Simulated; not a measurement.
Consider BiPO4 (P2_1/m).

```cif
data_structure
_symmetry_space_group_name_H-M 'P 1'
_symmetry_Int_Tables_number 1
_cell_length_a 4.7090
_cell_length_b 7.0730
_cell_length_c 4.8710
_cell_angle_alpha 90.000
_cell_angle_beta 96.240
_cell_angle_gamma 90.000
_cell_volume 161.28
loop_
_atom_site_label
_atom_site_type_symbol
_atom_site_fract_x
_atom_site_fract_y
_atom_site_fract_z
_atom_site_occupancy
Bi1 Bi 0.16514 0.75000 0.13735 1
Bi2 Bi 0.83486 0.25000 0.86265 1
P3 P 0.30769 0.25000 0.37438 1
P4 P 0.69231 0.75000 0.62562 1
O5 O 0.23643 0.25000 0.67717 1
O6 O 0.76357 0.75000 0.32283 1
O7 O 0.36542 0.75000 0.60567 1
O8 O 0.63458 0.25000 0.39433 1
O9 O 0.17510 0.42036 0.20965 1
O10 O 0.82490 0.92036 0.79035 1
O11 O 0.82490 0.57964 0.79035 1
O12 O 0.17510 0.07964 0.20965 1
```

Geometry: measured cell, ions relaxed with r2SCAN. The runs that relaxed it are not among those shown. Spin-orbit coupling is left out unless a run names it.

Gaps computed with an electronic-structure code without a self-energy: r2SCAN 4.50 eV and HSE06+SOC 4.61 eV.

Q: Estimate the G0W0@r2SCAN gap with 4×4×4 mesh, 1114 empty bands, screening to 210 eV, hard PAW files.

About 5.86 eV: on its mesh the run moves the gap from 4.51 eV by +1.36 eV. Bands and cutoff are finite, so the gap is not at the basis limit. The miss can reach some tenths of an eV and take either sign; the mesh is an error of its own. Where an edge is built on 6p states of lead, bismuth or thallium, scalar-relativistic gaps usually stand too wide, by a few tenths to over one eV. The many-body steps are scalar-relativistic: spin-orbit coupling is not in them.

Wall times of the underlying runs (BiPO4, 12 atoms), all on 1 × NVIDIA GB200 (shared by up to 2 runs) with 16 threads of Arm Neoverse V2, shared host:

| run | level | k-mesh | cutoff | empty bands | screening cutoff | frequencies | wall time |
| --- | --- | --- | --- | --- | --- | --- | --- |
| SCF and bands | r2SCAN | 6×4×6 | 500 eV | – | – | – | 2.7 s |
| G0W0 | r2SCAN | 4×4×4 | 1050 eV | 1114 | 210 eV | contour deformation | 4.7 min |
| SCF and bands | HSE06, spin-orbit | 4×2×4 | 420 eV | – | – | – | 34 s |

[Paths, hosts, dates, memory and timing lines, banners, echoed tables and standing remarks are left out of the program output.]

[Logs are printed without paths, hosts, clocks, repeated set-up lines and the standing remarks that a program may print on its own settings, such as how far it seeks lower states.]

[Runs of the session that timed out or met a known fault of the program may be left out.]

[Cells called generated may have been cut or substituted from an entry of the Crystallography Open Database or the Materials Project.]

[Hosts, paths, dates, database ids (printed as entryN), source tags and the programs' standing remarks are cut or masked in the printed files.]
